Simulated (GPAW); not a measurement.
# O K edges of TiZnO3, CsLiMoO4 and La2O3

What does the O K edge say about the empty states of the neighbours?

Each spectrum comes from a core-hole supercell calculation (GPAW, LDA, full core hole (charged cell), supercells with 5.6 to 6.8 Å between holes, Gaussian full width 0.9 eV up to 4 eV, rising linearly to 3.5 eV at 25 eV, without spin-orbit coupling). Logs are left out.

### Step 1. The absorbers

| crystal | absorber's surroundings | own zero (eV) | rising edge (eV) | first and strongest maxima up to 24 eV above its own zero, eV (height) |
| --- | --- | --- | --- | --- |
| TiZnO3 (R-3) | 1 Ti at 1.89 Å, 1 Zn at 2.05 Å, 1 Ti at 2.11 Å and 1 Zn at 2.26 Å (4-fold, site symmetry 1) | 525.7 | 525.4 | 0.3 eV (1.46), 2.8 eV (2.27), 4.3 eV (1.45) and 11.8 eV (1.35) |
| CsLiMoO4 (F-43m) | 1 Mo at 1.76 Å and 1 Li at 1.87 Å (linear, site symmetry 3m) | 525.9 | 525.4 | 0.2 eV (2.93), 1.8 eV (3.35), 5.2 eV (0.97) and 10.5 eV (1.26) |
| La2O3 (P-3m1) | 6 La at 2.72 Å (octahedral, site symmetry -3m) | 525.8 | 526.2 | 1.5 eV (3.07), 6.0 eV (1.86), 9.5 eV (0.73) and 23.5 eV (1.10) |

The rising edge is the photon energy at which the scaled intensity first reaches 0.6 (total-energy differences plus the lowest empty eigenvalue of the charged cell, less 8.8 eV, the free-atom term for the hole's spin); it carries a common error. In the free atom LDA prices this hole about 4 eV below PBE, which is itself good to a few eV.

### Step 2. The spectra

Energy from 525.7 eV, the lowest zero; each curve has a mean of 1 over its first 20 eV:

```
E (eV)  TiZnO3  CsLiMoO4  La2O3
 -2.00    0.00      0.00   0.00
 -1.25    0.00      0.00   0.00
 -0.50    0.33      0.26   0.01
  0.25    1.45      2.76   0.36
  1.00    0.93      1.07   2.07
  1.75    0.52      2.80   2.90
  2.50    2.03      2.19   1.68
  3.25    1.74      0.26   1.11
  4.00    1.33      0.25   0.96
  4.75    1.06      0.71   1.24
  5.50    0.41      0.97   1.64
  6.25    0.95      0.66   1.84
  7.00    1.22      0.60   1.00
  7.75    1.24      0.85   0.50
  8.50    1.25      0.95   0.53
  9.25    1.24      0.99   0.71
 10.00    1.23      1.16   0.69
 10.75    1.22      1.26   0.53
 11.50    1.34      1.14   0.46
 12.25    1.31      0.96   0.52
 13.00    1.11      0.81   0.62
 13.75    0.85      0.78   0.73
 14.50    0.65      0.81   0.79
 15.25    0.54      0.81   0.81
 16.00    0.51      0.77   0.80
 16.75    0.53      0.76   0.77
 17.50    0.57      0.81   0.77
 18.25    0.60      0.86   0.83
 19.00    0.60      0.87   0.90
 19.75    0.58      0.83   0.94
 20.50    0.58      0.80   0.97
 21.25    0.61      0.80   1.00
 22.00    0.65      0.83   1.04
 22.75    0.68      0.85   1.08
 23.50    0.73      0.86   1.10
 24.25    0.78      0.86   1.08
 25.00    0.83      0.86   1.04
 25.75    0.86      0.86   0.98
 26.50    0.88      0.86   0.91
 27.25    0.89      0.87   0.84
 28.00    0.88      0.91   0.77
 28.75    0.88      0.95   0.73
```

### Step 3. Reading

After the best relative shift (up to 4 eV allowed) the most alike pair, CsLiMoO4 (F-43m) and TiZnO3 (R-3), differs by 47 % r.m.s., the least alike, La2O3 (P-3m1) and CsLiMoO4 (F-43m), by 51 %. Between 0 and 20 eV on the axis shown, these two part most near 0.4 eV, where CsLiMoO4 (F-43m) is higher by 2.3. The rising edges span 0.8 eV, lowest for CsLiMoO4 (F-43m). For TiZnO3 (R-3): a K edge sees empty p states; the first features are O p mixed into the empty d states of the Ti neighbours, and the broad ones above probably into the cations' higher empty bands. For CsLiMoO4 (F-43m): a K edge sees empty p states; the first features are O p mixed into the empty d states of the Mo neighbours, and the broad ones above probably into the cations' higher empty bands. For La2O3 (P-3m1): a K edge sees empty p states on the absorber.

 Lifetime broadening is put in by hand, and intensities beyond about 20 eV depend on it. Meshes are coarse enough for small ripples in TiZnO3 (R-3), CsLiMoO4 (F-43m) and La2O3 (P-3m1). Some cells keep the holes under 6.5 Å apart, so shapes are probably not fully converged. La2O3 (P-3m1) has several inequivalent sites of the absorber; only the listed one is shown, while a measurement adds them all. The structures are entries of the Materials Project (computed), used as given.

Wall times in the study that this comes from, which may hold more runs than are used here (GPAW, LDA, cutoff 500 eV), on shared hosts:

| run | formula | atoms | k-mesh | spectrum's k-mesh | empty bands | core hole | hardware | wall time |
| --- | --- | --- | --- | --- | --- | --- | --- | --- |
| SCF | La2O3 | 5 | 7×7×4 | – | – | – | 4 MPI ranks of Arm Neoverse N1 | 42 s |
| SCF | La2O3 | 15 | 3×3×3 | – | – | – | 4 MPI ranks of Arm Neoverse N1 | 5.5 min |
| core-level spectrum | La2O3 | 15 | 3×3×3 | 4×4×4 | 179 | FCH | 4 MPI ranks of Arm Neoverse N1 | 19 min |
| SCF | CsLiMoO4 | 7 | 5×5×5 | – | – | – | 4 MPI ranks of Intel Xeon Platinum 8488C (Sapphire Rapids) | 14 s |
| SCF | CsLiMoO4 | 7 | 4×4×4 | – | – | – | 4 MPI ranks of Intel Xeon Platinum 8488C (Sapphire Rapids) | 12 s |
| core-level spectrum | CsLiMoO4 | 7 | 4×4×4 | 5×5×5 | 96 | FCH | 4 MPI ranks of Intel Xeon Platinum 8488C (Sapphire Rapids) | 36 s |
| SCF | TiZnO3 | 10 | 5×5×5 | – | – | – | 4 MPI ranks of Intel Xeon 6975P-C (Granite Rapids) | 64 s |
| SCF | TiZnO3 | 30 | 3×2×2 | – | – | – | 4 MPI ranks of Intel Xeon 6975P-C (Granite Rapids) | 2.1 min |
| core-level spectrum | TiZnO3 | 30 | 3×2×2 | 3×3×2 | 223 | FCH | 4 MPI ranks of Intel Xeon 6975P-C (Granite Rapids) | 5.4 min |
| SCF | TiZnO3 | 10 | 3×3×3 | – | – | – | 4 MPI ranks of Intel Xeon 6975P-C (Granite Rapids) | 17 s |

[Logs are printed without paths, hosts, clocks, repeated set-up lines and the standing remarks that a program may print on its own settings, such as how far it seeks lower states.]

[Hosts, paths, dates, database ids (printed as entryN), source tags and the programs' standing remarks are cut or masked in the printed files.]
